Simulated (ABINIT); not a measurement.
# Quasiparticle gap of Diamond (Fd-3m, 2 atoms a cell) in ABINIT, part 2 of 3

Aim: the G0W0 gap of Diamond (Fd-3m, 2 atoms a cell) on PBE, step by step.

ABINIT 10.8.3; PBE and many-body steps on it, plane waves. Known limits of the many-body steps: not at the basis limit.

So far. Step 2 (Ground state): The gap is indirect, with the least direct gap 1.40 eV higher.

### Step 3. Bands along the symmetry lines

Level of this step: DFT, PBE, plane waves, norm-conserving pseudopotentials (ABINIT).

The cheap functional maps the bands first; the places of the edges decide which points the dearer methods must see.

Contents of run.abi:

```
acell 3*1.0 Angstrom
rprim 
  -0.000000000000 1.783370000000 1.783370000000
  1.783370000000 -0.000000000000 1.783370000000
  1.783370000000 1.783370000000 0.000000000000
ntypat 1
znucl 6
natom 2
typat 1 1
xred 
  0.000000000000 0.000000000000 -0.000000000000
  0.250000000000 0.250000000000 0.250000000000
pp_dirpath "pseudos"
pseudos "C.upf"
ecut 37
iscf -2
irdden 1
kptopt 0
nkpt 50
kpt 
  0.00000000 0.00000000 0.00000000
  0.06250000 0.00000000 0.06250000
  0.12500000 0.00000000 0.12500000
  0.18750000 0.00000000 0.18750000
  0.25000000 0.00000000 0.25000000
  0.31250000 0.00000000 0.31250000
  0.37500000 0.00000000 0.37500000
  0.43750000 0.00000000 0.43750000
  0.50000000 0.00000000 0.50000000
  0.51562500 0.03125000 0.51562500
  0.53125000 0.06250000 0.53125000
  0.54687500 0.09375000 0.54687500
  0.56250000 0.12500000 0.56250000
  0.57812500 0.15625000 0.57812500
  0.59375000 0.18750000 0.59375000
  0.60937500 0.21875000 0.60937500
  0.62500000 0.25000000 0.62500000
  0.37500000 0.37500000 0.75000000
  0.32812500 0.32812500 0.65625000
  0.28125000 0.28125000 0.56250000
  0.23437500 0.23437500 0.46875000
  0.18750000 0.18750000 0.37500000
  0.14062500 0.14062500 0.28125000
  0.09375000 0.09375000 0.18750000
  0.04687500 0.04687500 0.09375000
  0.00000000 0.00000000 0.00000000
  0.06250000 0.06250000 0.06250000
  0.12500000 0.12500000 0.12500000
  0.18750000 0.18750000 0.18750000
  0.25000000 0.25000000 0.25000000
  0.31250000 0.31250000 0.31250000
  0.37500000 0.37500000 0.37500000
  0.43750000 0.43750000 0.43750000
  0.50000000 0.50000000 0.50000000
  0.50000000 0.46875000 0.53125000
  0.50000000 0.43750000 0.56250000
  0.50000000 0.40625000 0.59375000
  0.50000000 0.37500000 0.62500000
  0.50000000 0.34375000 0.65625000
  0.50000000 0.31250000 0.68750000
  0.50000000 0.28125000 0.71875000
  0.50000000 0.25000000 0.75000000
  0.50000000 0.21875000 0.71875000
  0.50000000 0.18750000 0.68750000
  0.50000000 0.15625000 0.65625000
  0.50000000 0.12500000 0.62500000
  0.50000000 0.09375000 0.59375000
  0.50000000 0.06250000 0.56250000
  0.50000000 0.03125000 0.53125000
  0.50000000 0.00000000 0.50000000
istwfk *1
nband 14
nbdbuf 5
tolwfr 1e-07
nstep 50
prtwf 0
prtvol 0
indata_prefix "in"
outdata_prefix "out"
tmpdata_prefix "tmp"
```

The run is started by

```bash
$ OMP_NUM_THREADS=1 mpirun -n 4 abinit run.abi > log
```

Numbers of over 12 decimals in the logs are rounded to 6 here.

What it wrote:

```text
.Version 10.8.3 of ABINIT. v10.8.2 released Aug 2026.

 Symmetries : space group Fd -3 m (#227); Bravais cF (face-center cubic)
[... echo of the input left out ...]
== DATASET  1 ==================================================================
-   mpi_nproc: 4, omp_nthreads: 1 (-1 if OMP is not activated)

--- !DatasetInfo
iteration_state: {dtset: 1, }
dimensions: {natom: 2, nkpt: 50, mband: 14, nsppol: 1, nspinor: 1, nspden: 1, mpw: 869, }
cutoff_energies: {ecut:  37.0, pawecutdg:  -1.0, }
electrons: {nelect:   8.00000000E+00, charge:   0.00000000E+00, occopt:   1.00000000E+00, tsmear:   1.00000000E-02, }

 Real(R)+Recip(G) space primitive vectors, cartesian coordinates (Bohr,Bohr^-1):
 R(1)=  0.0000000  3.3700809  3.3700809  G(1)= -0.1483644  0.1483644  0.1483644
 R(2)=  3.3700809  0.0000000  3.3700809  G(2)=  0.1483644 -0.1483644  0.1483644
 R(3)=  3.3700809  3.3700809  0.0000000  G(3)=  0.1483644  0.1483644 -0.1483644
 Unit cell volume ucvol=  7.6551017E+01 bohr^3
 Angles (23,13,12)=  6.00000000E+01  6.00000000E+01  6.00000000E+01 degrees

 getcut: wavevector=  0.0000  0.0000  0.0000  ngfft=  30  30  30
         ecut(hartree)=     37.000   => boxcut(ratio)=   2.30135

 getcut : COMMENT -
  Note that boxcut > 2.2 ; recall that boxcut=Gcut(box)/Gcut(sphere) = 2
  is sufficient for exact treatment of convolution.
  Such a large boxcut is a waste : you could raise ecut
  e.g. ecut=   48.989798 Hartrees makes boxcut=2

--- Pseudopotential description ------------------------------------------------
- C Generated using ONCVPSP code by D. R. Hamann
-  6.00000   4.00000  171031                  znucl, zion, pspdat
12 -101130 1 -1 1248                          pspcod,pspxc,lmax,lloc,mmax
     nproj     2     2
  pspatm : epsatm=    4.31346680
         --- l  ekb(1:nproj) -->
             0    6.481548    0.385504
             1   -4.199961   -0.877517
 pspatm: atomic psp has been read  and splines computed

--------------------------------------------------------------------------------

================================================================================
 prteigrs : about to open file out_EIG
 Non-SCF case, kpt    1 (  0.00000  0.00000  0.00000), residuals and eigenvalues=
  7.89E-09  7.52E-09  9.01E-08  1.02E-08  9.78E-09  5.55E-08  4.69E-08  3.92E-08
  4.95E-08  1.94E-08  6.52E-08  4.10E-08  2.31E-08  5.20E-08
 -4.1145E-01  3.7825E-01  3.7825E-01  3.7825E-01  5.8499E-01  5.8499E-01
  5.8499E-01  8.6809E-01  1.0874E+00  1.3653E+00  1.3653E+00  1.3936E+00
  1.3936E+00  1.3936E+00
 Non-SCF case, kpt    2 (  0.06250  0.00000  0.06250), residuals and eigenvalues=
  8.14E-09  3.24E-08  6.85E-08  7.52E-09  2.94E-08  2.21E-08  7.04E-08  1.18E-08
[...]
1.4061E+00  1.4961E+00
 Non-SCF case, kpt    3 (  0.12500  0.00000  0.12500), residuals and eigenvalues=
  9.67E-08  2.68E-08  5.66E-08  2.26E-08  7.01E-08  1.05E-08  4.27E-08  5.73E-08
[...]
1.4431E+00  1.5646E+00
[...]
Non-SCF case, kpt   49 (  0.50000  0.03125  0.53125), residuals and eigenvalues=
[...]
1.8068E+00  1.8068E+00
 Non-SCF case, kpt   50 (  0.50000  0.00000  0.50000), residuals and eigenvalues=
[...]
1.7954E+00  1.7954E+00

--- !ResultsGS
iteration_state: {dtset: 1, }
comment   : Summary of ground state results
lattice_vectors:
- [ -0.0000000,   3.3700809,   3.3700809, ]
- [  3.3700809,  -0.0000000,   3.3700809, ]
- [  3.3700809,   3.3700809,   0.0000000, ]
lattice_lengths: [   4.76601,    4.76601,    4.76601, ]
lattice_angles: [ 60.000,  60.000,  60.000, ] # degrees, (23, 13, 12)
lattice_volume:   7.6551017E+01
convergence: {deltae:  0.000E+00, res2:  0.000E+00, residm:  9.886E-08, diffor:  0.000E+00, }
etotal    :  -1.20374080E+01
entropy   :   0.00000000E+00
fermie    :   3.78251972E-01
cartesian_stress_tensor: null
pressure_GPa: null
xred      :
- [  0.0000E+00,   0.0000E+00,   0.0000E+00,  C]
- [  2.5000E-01,   2.5000E-01,   2.5000E-01,  C]
cartesian_forces: null
force_length_stats: {min: null, max: null, mean: null, }

 Integrated electronic density in atomic spheres:
 ------------------------------------------------
 Atom  Sphere_radius  Integrated_density
    1        2.00000          4.70847033
    2        2.00000          4.67055731
================================================================================

 ----iterations are completed or convergence reached----

 Mean square residual over all n,k,spin=   37.467E-09; max=  98.857E-09
 reduced coordinates (array xred) for    2 atoms
       0.000000000000      0.000000000000      0.000000000000
       0.250000000000      0.250000000000      0.250000000000

 cartesian coordinates (angstrom) at end:
    1      0.000000     0.000000     0.000000
    2      0.891685     0.891685     0.891685
 length scales=  1.889726125908  1.889726125908  1.889726125908 bohr
              =  1.000000000000  1.000000000000  1.000000000000 angstroms
 prteigrs : about to open file out_EIG
 Eigenvalues (hartree) for nkpt=  50  k points:
 kpt#   1, nband= 14, wtk=  1.00000, kpt=  0.0000  0.0000  0.0000 (reduced coord)
[...]
kpt#   2, nband= 14, wtk=  1.00000, kpt=  0.0625  0.0000  0.0625 (reduced coord)
[...]
kpt#   3, nband= 14, wtk=  1.00000, kpt=  0.1250  0.0000  0.1250 (reduced coord)
[...]
kpt#  49, nband= 14, wtk=  1.00000, kpt=  0.5000  0.0313  0.5313 (reduced coord)
  -0.09041   -0.09041    0.14321    0.14321    0.56108    0.56108    0.99380    0.99380
   1.22880    1.22880    1.56797    1.56797    1.80678    1.80678
 kpt#  50, nband= 14, wtk=  1.00000, kpt=  0.5000  0.0000  0.5000 (reduced coord)
  -0.09126   -0.09126    0.14617    0.14617    0.55561    0.55561    0.99637    0.99637
   1.23206    1.23206    1.57409    1.57409    1.79537    1.79537

== END DATASET(S) ==============================================================
================================================================================

 -outvars: echo values of variables after computation  --------
            nband          14
             nkpt          50
          spgroup         227
 [... the other variables as echoed above ...]

 Calculation completed.
```

It took 3 s on 4 MPI ranks of Arm Neoverse V1, shared host; peak memory 0.21 GiB; 12 s of CPU time.

Numbers from this step:

* gap: 4.190 eV
* k of the valence top: 0, 0, 0
* k of the conduction bottom: 0.375, 0, 0.375
* least direct gap: 5.626 eV

The gap is 4.190 eV, −0.039 eV from the run before at this level.

The electronic bands at the labelled points (eV, zero at the top of the highest filled band; v1 is the highest filled band, c1 the lowest empty one):

```tsv
point	v4	v3	v2	v1	c1	c2	c3	c4
Γ	-21.49	0.00	0.00	0.00	5.63	5.63	5.63	13.33
halfway	-19.21	-4.52	-4.13	-4.13	4.49	10.31	11.62	11.62
X	-12.78	-12.78	-6.32	-6.32	4.83	4.83	16.82	16.82
halfway	-12.69	-12.52	-7.58	-6.07	5.06	6.73	16.13	16.47
U	-12.99	-11.74	-9.33	-5.38	5.74	10.80	14.40	15.64
jump to K	-12.99	-11.74	-9.33	-5.38	5.74	10.80	14.40	15.64
halfway	-18.93	-6.52	-5.57	-1.75	8.19	8.69	10.10	13.68
Γ	-21.49	0.00	0.00	0.00	5.63	5.63	5.63	13.33
halfway	-19.77	-6.60	-1.75	-1.75	7.83	7.83	8.19	14.64
L	-15.71	-13.39	-2.81	-2.81	8.52	8.52	8.90	15.71
halfway	-14.70	-12.38	-6.32	-4.70	8.36	9.50	13.08	14.89
W	-11.99	-11.99	-8.33	-8.33	10.68	10.68	12.35	12.35
halfway	-12.44	-12.44	-7.33	-7.33	6.94	6.94	15.58	15.58
X	-12.78	-12.78	-6.32	-6.32	4.83	4.83	16.82	16.82
```

The electronic bands as a text plot (rows in eV, shown from -8.0 to 10.2 only):

```
    9.8 |    +           +    +++                     ++ + +
    9.1 |                       +              +++++++ ++   +
    8.3 |       ++            +++++         +++++++++++
    7.5 |  ++           +   ++     ++      ++
    6.8 |         +    +   +     ++      ++                  +
    6.0 | +               +        +++  +                     +
    5.3 |++++      ++ ++++            ++                       ++
    4.5 |    ++++++++++
    3.7 |
    3.0 |
    2.2 |
    1.5 |
    0.7 |
    0.0 |**                        ******
   -0.8 | *                      **  *  ***
   -1.6 |  **                   *          **
   -2.3 |                     **   **    **  ***
   -3.1 |    *                                  *****
   -3.8 |     **            **   **                 **
   -4.6 |     **           *     **        *          *
   -5.3 |       **       **     *                    * *
   -6.1 |         *******                             *         *
   -6.9 |       **    *       ***           *           *     **
   -7.6 |              *                               * *   *
         Γ           X  U|K            Γ         L        W     X
```

### Step 4. Empty states on the mesh, 8×8×8 mesh, 74 bands

The sums over transitions need many empty states on a uniform mesh; this step solves for them.

Contents of run.abi:

```
acell 3*1.0 Angstrom
rprim 
  -0.000000000000 1.783370000000 1.783370000000
  1.783370000000 -0.000000000000 1.783370000000
  1.783370000000 1.783370000000 0.000000000000
ntypat 1
znucl 6
natom 2
typat 1 1
xred 
  0.000000000000 0.000000000000 -0.000000000000
  0.250000000000 0.250000000000 0.250000000000
pp_dirpath "pseudos"
pseudos "C.upf"
ecut 37
ngkpt 8 8 8
nshiftk 1
shiftk 0 0 0
kptopt 1
chksymbreak 0
irdden 1
istwfk *1
nband 74
prtvol 0
optdriver 6
gwr_task "HDIAGO"
paral_kgb 0
occopt 1
indata_prefix "in"
outdata_prefix "out"
tmpdata_prefix "tmp"
```

What it wrote:

```text
[banner, memory and clock lines left out]
.Version 10.8.3 of ABINIT. v10.8.2 released Aug 2026.

 Symmetries : space group Fd -3 m (#227); Bravais cF (face-center cubic)
[... echo of the input left out ...]
== DATASET  1 ==================================================================
-   mpi_nproc: 4, omp_nthreads: 1 (-1 if OMP is not activated)

--- !DatasetInfo
iteration_state: {dtset: 1, }
dimensions: {natom: 2, nkpt: 29, mband: 74, nsppol: 1, nspinor: 1, nspden: 1, mpw: 869, }
cutoff_energies: {ecut:  37.0, pawecutdg:  -1.0, }
electrons: {nelect:   8.00000000E+00, charge:   0.00000000E+00, occopt:   1.00000000E+00, tsmear:   1.00000000E-02, }

.Using double precision arithmetic; gwpc =  8

- Reading GS density from: in_DEN

--- Pseudopotential description ------------------------------------------------
- C Generated using ONCVPSP code by D. R. Hamann
-  6.00000   4.00000  171031                  znucl, zion, pspdat
12 -101130 1 -1 1248                          pspcod,pspxc,lmax,lloc,mmax
     nproj     2     2
  pspatm : epsatm=    4.31346680
         --- l  ekb(1:nproj) -->
             0    6.481548    0.385504
             1   -4.199961   -0.877517
 pspatm: atomic psp has been read  and splines computed

   6.90154688E+01                                ecore*ucvol(ha*bohr**3)

 Total charge density [el/Bohr^3]
)     Maximum=    2.9642E-01  at reduced coord.    0.2000    0.2000    0.4333
)     Minimum=    1.3223E-02  at reduced coord.    0.5000    0.5000    0.5000
   Integrated=    8.0000E+00

 === KS gaps after direct diagonalization ===
 Indirect band gap semiconductor
 Fundamental gap:     4.190 (eV)
   VBM:    10.293 (eV) at k: [ 0.0000E+00,  0.0000E+00,  0.0000E+00]
   CBM:    14.483 (eV) at k: [ 3.7500E-01,  3.7500E-01,  0.0000E+00]
 Direct gap:         5.626 (eV) at k: [ 0.0000E+00,  0.0000E+00,  0.0000E+00]

== END DATASET(S) ==============================================================

 -outvars: echo values of variables after computation  --------
           etotal      0.0000000000E+00
            nband          74
             nkpt          29
          spgroup         227
 [... the other variables as echoed above ...]

 Calculation completed.
```

The job ended after 8 s (4 MPI ranks; peak memory 0.38 GiB).

This step gave:

```yaml
gap: 4.190 eV
k_of_the_valence_top: 0, 0, 0
k_of_the_conduction_bottom: 0.375, 0.375, 0
least_direct_gap: 5.626 eV
k_points_computed: 29
lowest_point_of_the_top_converged_band_above_the_valence_top: 157.2196 eV
```

On this mesh the gap is 4.190 eV.

### Step 5. Screening, 8×8×8 mesh, 66 bands, screening to 244.9 eV

The RPA dielectric matrix is built and inverted for each q.

This step: RPA screening on PBE, plane waves, norm-conserving pseudopotentials.

Edit run.abi of step 4 so:

```diff
@@ -20,10 +20,11 @@
 chksymbreak 0
-irdden 1
 istwfk *1
-nband 74
-prtvol 0
-optdriver 6
-gwr_task "HDIAGO"
-paral_kgb 0
 occopt 1
+irdwfk 1
+optdriver 3
+nband 66
+ecuteps 9
+inclvkb 2
+awtr 1
+symchi 1
 indata_prefix "in"
```

What it wrote:

```text
.Version 10.8.3 of ABINIT. v10.8.2 released Aug 2026.

 Symmetries : space group Fd -3 m (#227); Bravais cF (face-center cubic)
[... echo of the input left out ...]
== DATASET  1 ==================================================================
-   mpi_nproc: 4, omp_nthreads: 1 (-1 if OMP is not activated)

--- !DatasetInfo
iteration_state: {dtset: 1, }
dimensions: {natom: 2, nkpt: 29, mband: 66, nsppol: 1, nspinor: 1, nspden: 1, mpw: 869, }
cutoff_energies: {ecut:  37.0, pawecutdg:  -1.0, }
electrons: {nelect:   8.00000000E+00, charge:   0.00000000E+00, occopt:   1.00000000E+00, tsmear:   1.00000000E-02, }

 SCREENING: Calculation of the susceptibility and dielectric matrices

 Based on a program developped by R.W. Godby, V. Olevano, G. Onida, and L. Reining.
 Incorporated in ABINIT by V. Olevano, G.-M. Rignanese, and M. Torrent.
.Using double precision arithmetic ; gwpc =  8

[... cell and pseudopotentials left out ...]
--------------------------------------------------------------------------------

 ==== K-mesh for the wavefunctions ====
 Number of points in the irreducible wedge :    29
[... list of points left out ...]
 Together with 48 symmetry operations and time-reversal symmetry
 yields   512 points in the full Brillouin Zone.

 ==== Q-mesh for the screening function ====
 Number of points in the irreducible wedge :    29
[... list of points left out ...]
 Together with 48 symmetry operations and time-reversal symmetry
 yields   512 points in the full Brillouin Zone.

 setmesh: FFT mesh size selected  =    20x   20x   20
          total number of points  =         8000

 vcoul_init : cutoff-mode = AUXILIARY_FUNCTION
 q-points for optical limit:   1
     1)      0.000010    0.000020    0.000030

- screening: taking advantage of time-reversal symmetry
- Maximum band index for partially occupied states nbvw = 4
- Remaining bands to be divided among processors   nbcw = 62
- Number of bands treated by each node ~15

 Number of electrons calculated from density =    8.0000; Expected =    8.0000
 average of density, n =  0.104505
 r_s =    1.3170
 omega_plasma =   31.1835 [eV]

 calculating chi0 at frequencies [eV] :
  1    0.000000E+00    0.000000E+00
  2    0.000000E+00    3.118352E+01

--------------------------------------------------------------------------------
  q-point number  1        q = ( 0.000000, 0.000000, 0.000000) [r.l.u.]
--------------------------------------------------------------------------------
[... chi0 elements left out ...]
 For q-point:  0.000010 0.000020 0.000030
  dielectric constant =   5.5121
  dielectric constant without local fields =   5.9487

  Average fulfillment of the sum rule on Im[epsilon] for q-point    1 :     88.49  [%]
[... wings left out ...]
  q-point number  2        q = ( 0.125000, 0.000000, 0.000000) [r.l.u.]
--------------------------------------------------------------------------------
[... chi0 elements left out ...]
  Average fulfillment of the sum rule on Im[epsilon] for q-point    2 :     98.15  [%]

 [... 27 further q-points ...]
```

It took 49 s on 4 MPI ranks; peak memory 0.66 GiB; 3.3 min of CPU time.

Numbers from this step:

| Item | Value |
| --- | --- |
| ε∞ with local fields, on this mesh, along the program's q direction | 5.512 |
| the same without local fields | 5.949 |
| plasma frequency | 31.18 eV |
| plane waves in the screening matrix | 113 |

Local fields lower ε∞ by 7 %.

(Part 2 of 3 ends here.)

[Paths, hosts, dates, memory and timing lines, banners, echoed tables and standing remarks are left out of the program output.]

[Logs are printed without paths, hosts, clocks, repeated set-up lines and the standing remarks that a program may print on its own settings, such as how far it seeks lower states.]

[Runs of the session that timed out or met a known fault of the program may be left out.]

[Hosts, paths, dates, database ids (printed as entryN), source tags and the programs' standing remarks are cut or masked in the printed files.]

[G0W0 gaps are taken among the corrected bands and points alone; a level outside them can change the order at an edge.]

[Where the unnamed code stands beside ABINIT at settings called matched, ABINIT's density can come from a denser mesh and the files from another edition; pairs whose starting gaps differed by over 0.03 eV were left out, so agreement reads better than it is.]
